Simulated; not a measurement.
# The hydrogen on a lattice site H_O in SiO2 (P3_221) at charge +1

Aim: the structure, spin and electronic states of H_O in SiO2 (P3_221) with charge +1. The model is a cell of 72 host atoms with 1 O taken out and 1 H put in.

Calculated with an electronic-structure code; plane-wave PAW DFT, PBEsol; relaxation and single points of a defect supercell at fixed charge in a uniform background.

This is a report of a sequence of runs, with most program output left out.

## 1. Set-up

The cell holds 72 atoms: 24 Si, 47 O and 1 H. Its edges and angles: a = 9.896 Å, b = 9.896 Å, c = 10.882 Å, α = 90.0°, β = 90.0°, γ = 120.0°. It derives from SiO2 (space group P3_221). Nearest the centre at fractional (0.294, 0.427, 0.441): H5 at 0.00 Å, Si11 at 1.62 Å, Si21 at 1.62 Å, O17 at 2.63 Å, O25 at 2.64 Å, O7 at 2.64 Å, O27 at 2.65 Å, O15 at 2.67 Å. The cell carries charge +1.

Known beforehand: the electronic dielectric constant, (2.49, 2.49, 2.52), and the static one, (4.62, 4.62, 4.85), from a response run on this crystal (DFPT, PBEsol) at that run's own cell.

The cell's shortest repeat is 9.9 Å.

## 2. Relaxation, PBEsol

Each atom starts 0.05 Å or so off its site in a random direction. Forces are taken at one point at (¼, ¼, ¼). The cell holds 1 electron fewer than the neutral one, with a uniform background that keeps it neutral on the whole.

qp1.relax/input.yaml

```yaml
crystal:
  lattice:
    - [9.89597334, 0.0, 0.0]
    - [-4.94798667, 8.57016431, 0.0]
    - [0.0, 0.0, 10.88247842]
  atoms:
    - { symbol: Si, position: [0.0, 0.23518716, 0.16666667] }
    - { symbol: Si, position: [0.26481284, 0.26481284, 0.0] }
    - { symbol: Si, position: [0.23518716, 0.0, 0.33333333] }
    - { symbol: O, position: [0.0728039, 0.36653248, 0.27390324] }
    - { symbol: H, position: [0.29372858, 0.4271961, 0.44056991] }
    - { symbol: O, position: [0.13346752, 0.20627142, 0.10723658] }
    - { symbol: O, position: [0.20627142, 0.13346752, 0.39276342] }
    - { symbol: O, position: [0.4271961, 0.29372858, 0.05943009] }
    - { symbol: O, position: [0.36653248, 0.0728039, 0.22609676] }
    - { symbol: Si, position: [0.0, 0.23518716, 0.66666667] }
    - { symbol: Si, position: [0.26481284, 0.26481284, 0.5] }
    - { symbol: Si, position: [0.23518716, 0.0, 0.83333333] }
    - { symbol: O, position: [0.0728039, 0.36653248, 0.77390324] }
    - { symbol: O, position: [0.29372858, 0.4271961, 0.94056991] }
    - { symbol: O, position: [0.13346752, 0.20627142, 0.60723658] }
    - { symbol: O, position: [0.20627142, 0.13346752, 0.89276342] }
    - { symbol: O, position: [0.4271961, 0.29372858, 0.55943009] }
    - { symbol: O, position: [0.36653248, 0.0728039, 0.72609676] }
    - { symbol: Si, position: [0.0, 0.73518716, 0.16666667] }
    - { symbol: Si, position: [0.26481284, 0.76481284, 0.0] }
    - { symbol: Si, position: [0.23518716, 0.5, 0.33333333] }
    - { symbol: O, position: [0.0728039, 0.86653248, 0.27390324] }
    - { symbol: O, position: [0.29372858, 0.9271961, 0.44056991] }
    - { symbol: O, position: [0.13346752, 0.70627142, 0.10723658] }
    - { symbol: O, position: [0.20627142, 0.63346752, 0.39276342] }
    - { symbol: O, position: [0.4271961, 0.79372858, 0.05943009] }
    - { symbol: O, position: [0.36653248, 0.5728039, 0.22609676] }
    - { symbol: Si, position: [0.0, 0.73518716, 0.66666667] }
    - { symbol: Si, position: [0.26481284, 0.76481284, 0.5] }
    - { symbol: Si, position: [0.23518716, 0.5, 0.83333333] }
    - { symbol: O, position: [0.0728039, 0.86653248, 0.77390324] }
    - { symbol: O, position: [0.29372858, 0.9271961, 0.94056991] }
    - { symbol: O, position: [0.13346752, 0.70627142, 0.60723658] }
    - { symbol: O, position: [0.20627142, 0.63346752, 0.89276342] }
    - { symbol: O, position: [0.4271961, 0.79372858, 0.55943009] }
    - { symbol: O, position: [0.36653248, 0.5728039, 0.72609676] }
    - { symbol: Si, position: [0.5, 0.23518716, 0.16666667] }
    - { symbol: Si, position: [0.76481284, 0.26481284, 0.0] }
    - { symbol: Si, position: [0.73518716, 0.0, 0.33333333] }
    - { symbol: O, position: [0.5728039, 0.36653248, 0.27390324] }
    - { symbol: O, position: [0.79372858, 0.4271961, 0.44056991] }
    - { symbol: O, position: [0.63346752, 0.20627142, 0.10723658] }
    - { symbol: O, position: [0.70627142, 0.13346752, 0.39276342] }
    - { symbol: O, position: [0.9271961, 0.29372858, 0.05943009] }
    - { symbol: O, position: [0.86653248, 0.0728039, 0.22609676] }
    - { symbol: Si, position: [0.5, 0.23518716, 0.66666667] }
    - { symbol: Si, position: [0.76481284, 0.26481284, 0.5] }
    - { symbol: Si, position: [0.73518716, 0.0, 0.83333333] }
    - { symbol: O, position: [0.5728039, 0.36653248, 0.77390324] }
    - { symbol: O, position: [0.79372858, 0.4271961, 0.94056991] }
    - { symbol: O, position: [0.63346752, 0.20627142, 0.60723658] }
    - { symbol: O, position: [0.70627142, 0.13346752, 0.89276342] }
    - { symbol: O, position: [0.9271961, 0.29372858, 0.55943009] }
    - { symbol: O, position: [0.86653248, 0.0728039, 0.72609676] }
    - { symbol: Si, position: [0.5, 0.73518716, 0.16666667] }
    - { symbol: Si, position: [0.76481284, 0.76481284, 0.0] }
    - { symbol: Si, position: [0.73518716, 0.5, 0.33333333] }
    - { symbol: O, position: [0.5728039, 0.86653248, 0.27390324] }
    - { symbol: O, position: [0.79372858, 0.9271961, 0.44056991] }
    - { symbol: O, position: [0.63346752, 0.70627142, 0.10723658] }
    - { symbol: O, position: [0.70627142, 0.63346752, 0.39276342] }
    - { symbol: O, position: [0.9271961, 0.79372858, 0.05943009] }
    - { symbol: O, position: [0.86653248, 0.5728039, 0.22609676] }
    - { symbol: Si, position: [0.5, 0.73518716, 0.66666667] }
    - { symbol: Si, position: [0.76481284, 0.76481284, 0.5] }
    - { symbol: Si, position: [0.73518716, 0.5, 0.83333333] }
    - { symbol: O, position: [0.5728039, 0.86653248, 0.77390324] }
    - { symbol: O, position: [0.79372858, 0.9271961, 0.94056991] }
    - { symbol: O, position: [0.63346752, 0.70627142, 0.60723658] }
    - { symbol: O, position: [0.70627142, 0.63346752, 0.89276342] }
    - { symbol: O, position: [0.9271961, 0.79372858, 0.55943009] }
    - { symbol: O, position: [0.86653248, 0.5728039, 0.72609676] }
  host:
    repeats: [2, 2, 2]
    atoms:
      - { symbol: Si, position: [0.0, 0.47037431, 0.33333333] }
      - { symbol: Si, position: [0.52962569, 0.52962569, 0.0] }
      # ... 7 more atoms of the perfect host
total_charge: 1
basis:
  ecutwfc: 420
  xc_grid: 2
hamiltonian:
  xc: pbesol
kpoints:
  mp_grid: { grid: [1, 1, 1], shift: [0.25, 0.25, 0.25] }
scf:
  occupations: { method: fixed }
  max_iter: 80
output:
  forces: true
  charged_corrections:
    epsilon: [2.49, 2.49, 2.52]
    static_epsilon: [4.62, 4.62, 4.85]
    defect_position: [0.293451, 0.427731, 0.440576]
relax:
  f_tol: 0.02
  max_steps: 80
  random_displacement: { amplitude: 0.05, seed: 2071 }
checkpoint:
  write: "../qp1.relax.run"
  compress: false
  write_wavefunctions: true
  write_every: 100000
```

Started as:

```bash
$ dft run input.yaml --threads 8 --pin off --max-ram 22609MiB --backend cpu --events-out ev --progress --plain --runs-dir out
```

Run time: 2.6 min. Hardware: 8 threads of Arm Neoverse V2, shared host; peak memory 1.6 GiB.

The steps of the relaxation:

| step | energy less that of the first step (eV) | largest force component (eV/Å) |
| --- | --- | --- |
| 1 | 0.0000 | 3.5210 |
| 2 | -1.5837 | 2.1376 |
| 3 | -2.7657 | 0.5772 |
| 4 | -2.8177 | 0.1409 |
| 5 | -2.8243 | 0.1066 |
| 6 | -2.7487 | 0.4849 |
| 7 | -2.8374 | 0.0469 |
| 8 | -2.8385 | 0.0135 |
| 9 | -2.8385 | 0.0135 |

Relaxation step 6 was tried and not accepted.

The atoms that moved most (Å, from the sites as typed, ahead of the random displacement, the mean shift of all atoms taken out):

| atom | dx | dy | dz | length |
| --- | --- | --- | --- | --- |
| O25 | 0.124 | -0.136 | 0.184 | 0.261 |
| H5 | 0.074 | -0.123 | -0.126 | 0.191 |
| O15 | -0.095 | 0.101 | -0.092 | 0.166 |
| O4 | 0.065 | -0.092 | 0.056 | 0.126 |
| O23 | 0.026 | -0.086 | -0.075 | 0.117 |
| Si11 | 0.031 | -0.102 | 0.012 | 0.107 |
| O53 | -0.077 | 0.053 | 0.024 | 0.097 |
| Si10 | -0.076 | 0.044 | 0.005 | 0.088 |

The largest force component ends at 0.0135 eV/Å, within the tolerance of 0.02 eV/Å. The energy fell by 2.84 eV, counted from the randomly displaced start.

Neighbours of H5 at the end:

| atom | distance (Å) |
| --- | --- |
| Si11 | 1.649 |
| Si21 | 1.692 |
| O7 | 2.518 |
| O17 | 2.545 |
| O4 | 2.548 |
| O25 | 2.548 |
| O27 | 2.563 |
| O15 | 2.577 |

## 3. Levels and charges at this geometry

Defect states can disperse in a cell of this size, so the energy is taken again at a 2×2×2 shifted mesh, on the relaxed structure. This run also reports how far each state near the gap is spread.

The sampling is now a 2×2×2 shifted mesh.

qp1.point/input.yaml

```yaml
crystal:
  checkpoint: "../qp1.relax.run"
  host: checkpoint
total_charge: 1
basis:
  ecutwfc: 420
  xc_grid: 2
hamiltonian:
  xc: pbesol
kpoints:
  mp_grid: { grid: [2, 2, 2], shift: [0.5, 0.5, 0.5] }
scf:
  occupations: { method: fermi_dirac, width: 0.01 }
  max_iter: 80
output:
  forces: true
  eigenvalues: true
  charged_corrections:
    epsilon: [2.49, 2.49, 2.52]
    static_epsilon: [4.62, 4.62, 4.85]
    defect_position: [0.293451, 0.427731, 0.440576]
  eigenstates: { localisation: true }
  populations: true
  band_densities: [{ bands: [v1, v1] }, { bands: [c1, c1] }]
  write_density: true
  write_potential: true
  volumetric_format: npy
checkpoint:
  read: "../qp1.relax.run"
  write: "../qp1.point.run"
  compress: false
  write_wavefunctions: false
  write_every: 100000
```

The job ended after 52 s (8 threads; peak memory 4.3 GiB).

Under PBEsol at a 2×2×2 shifted mesh the largest force component on this structure is 0.01 eV/Å.

States next to the filling edge at the first k-point, on the run's own zero (eigenstates.tsv). The participation number counts the atoms that a state is spread over, of 72; bands count from 0.

| spin | band | energy (eV) | occupation | participation | largest share on | share |
| --- | --- | --- | --- | --- | --- | --- |
| both | 183 | 2.087 | 2.00 | 36.0 | O62 | 0.06 |
| both | 184 | 2.114 | 2.00 | 34.3 | O8 | 0.06 |
| both | 185 | 2.137 | 2.00 | 26.0 | O68 | 0.08 |
| both | 186 | 2.182 | 2.00 | 34.8 | O34 | 0.06 |
| both | 187 | 2.215 | 2.00 | 34.6 | O69 | 0.05 |
| both | 188 | 2.231 | 2.00 | 28.5 | O72 | 0.08 |
| both | 189 | 6.685 | 0.00 | 6.5 | H5 | 0.26 |
| both | 190 | 8.703 | 0.00 | 61.9 | H5 | 0.04 |
| both | 191 | 9.225 | 0.00 | 29.9 | H5 | 0.13 |
| both | 192 | 9.406 | 0.00 | 31.7 | H5 | 0.11 |
| both | 193 | 9.540 | 0.00 | 35.1 | H5 | 0.08 |

Under PBEsol at the first k-point of a 2×2×2 shifted mesh, the highest filled state is spread over 29 of 72 atoms, and the lowest empty one, 4.45 eV above it, is spread over 7 of 72 atoms.

Löwdin populations of the atoms near the centre, and their excess over far atoms of the same element, which can also hold differences between inequivalent host sites (the log counts sites from 0):

| atom | distance from the centre (Å) | electrons | excess |
| --- | --- | --- | --- |
| H5 | 0.19 | 1.183 | - |
| Si21 | 1.69 | 2.291 | 0.063 |
| Si11 | 1.72 | 2.308 | 0.080 |
| O25 | 2.43 | 6.747 | -0.021 |
| O15 | 2.55 | 6.751 | -0.017 |
| O17 | 2.58 | 6.750 | -0.018 |
| O4 | 2.60 | 6.749 | -0.020 |
| O27 | 2.61 | 6.744 | -0.025 |

Smooth density of the highest filled band in the bc plane at fractional x = 0.294, through the centre, with atoms of Si and H and O within 0.45 Å of it.

Values in units of 1e-2 Å⁻³, 13 rows by 16 columns, each cell a mean:
```
0.2 0.0 0.2 0.2 0.0 0.1 1.7 1.9 0.1 0.0 0.0 0.1 0.0 0.2 1.7 2.5
0.0 0.1 0.6 0.6 0.1 0.1 0.8 0.4 0.0 0.0 0.3 0.6 0.1 0.1 0.9 0.3
0.1 0.2 0.1 0.1 0.0 0.0 0.0 0.0 0.0 0.1 0.1 0.1 0.0 0.0 0.0 0.0
0.3 0.6 0.1 0.0 0.0 0.0 0.0 0.1 0.6 0.9 0.1 0.0 0.0 0.0 0.0 0.1
0.1 0.1 0.0 0.0 0.0 0.0 0.0 0.0 0.2 0.2 0.0 0.0 0.0 0.0 0.0 0.1
0.0 0.0 0.0 0.0 0.0 0.0 0.0 0.0 0.0 0.0 0.0 0.0 0.0 0.0 0.0 0.0
0.0 0.0 0.0 0.0 0.0 0.0 0.0 0.0 0.0 0.0 0.0 0.0 0.0 0.0 0.1 0.1
0.0 0.0 0.0 0.0 0.0 0.0 0.0 0.0 0.0 0.0 0.1 0.0 0.0 0.0 0.6 0.3
0.0 0.0 0.0 0.0 0.0 0.0 0.0 0.0 0.0 0.0 0.0 0.0 0.0 0.0 0.0 0.0
0.2 0.3 0.1 0.0 0.0 0.0 0.0 0.0 0.0 0.0 0.0 0.0 0.0 0.0 0.0 0.0
0.5 0.4 0.1 0.0 0.0 0.0 0.0 0.0 0.0 0.0 0.0 0.0 0.0 0.0 0.0 0.1
0.0 0.0 0.0 0.0 0.0 0.0 0.0 0.0 0.0 0.0 0.0 0.0 0.0 0.0 0.0 0.0
0.1 0.0 0.0 0.1 0.0 0.0 0.1 0.2 0.0 0.0 0.0 0.0 0.0 0.0 0.1 0.3
```
Columns run along b (9.9 Å), rows up along c (10.9 Å). Atoms in or near the plane, at fractional coordinates: Si at (0.27, 0.00), H at (0.41, 0.43), Si at (0.25, 0.50), O at (0.43, 0.94), Si at (0.77, 0.00), O at (0.92, 0.43), Si at (0.77, 0.51), O at (0.93, 0.94).

Smooth density of the lowest empty band in the bc plane at fractional x = 0.294, through the centre, with atoms of Si and H and O within 0.45 Å of it.

Ten steps, logarithmic in the rise over the least value, from '_' (0.00 Å⁻³) to '@' (0.45 Å⁻³), each cell a mean:
```
________________________________________________________
________________________________________________________
________________________________________________________
________________________________________________________
________________________________________________________
________________________________________________________
________________________________________________________
________________________________________________________
____________________....________________________________
________________..------..______________________________
______________..==****++--..____________________________
____________::--##@@%%##==______________________________
____________::++%%@@@@##----==--..__..__________........
________....::**%%%%##==++####**--::--..__....__::--::..
________..::__--++++--++%%@@@@%%++..::____..______..____
__________..____..__::**%%@@%%##==..____________________
____________________::++**##++--..______________________
____________________..----::..::..______________________
____________________________..::________________________
________________________________________________________
________________________________________________________
________________________________________________________
________________________________________________________
________________________________________________________
```
Columns run along b (9.9 Å), rows up along c (10.9 Å). Atoms in or near the plane, at fractional coordinates: Si at (0.27, 0.00), H at (0.41, 0.43), Si at (0.25, 0.50), O at (0.43, 0.94), Si at (0.77, 0.00), O at (0.92, 0.43), Si at (0.77, 0.51), O at (0.93, 0.94).

(Part 1 of 2 ends here.)

[Logs are printed without paths, hosts, clocks, repeated set-up lines and the standing remarks that a program may print on its own settings, such as how far it seeks lower states.]

[Hosts, paths, dates, database ids (printed as entryN), source tags and the programs' standing remarks are cut or masked in the printed files.]

[A defect's name tells the site on which it was built; relaxed atoms can leave that site.]

[For some hosts the program warned that the k-mesh of the response run may be too coarse for force constants and the static dielectric constant; such warnings are not shown here.]
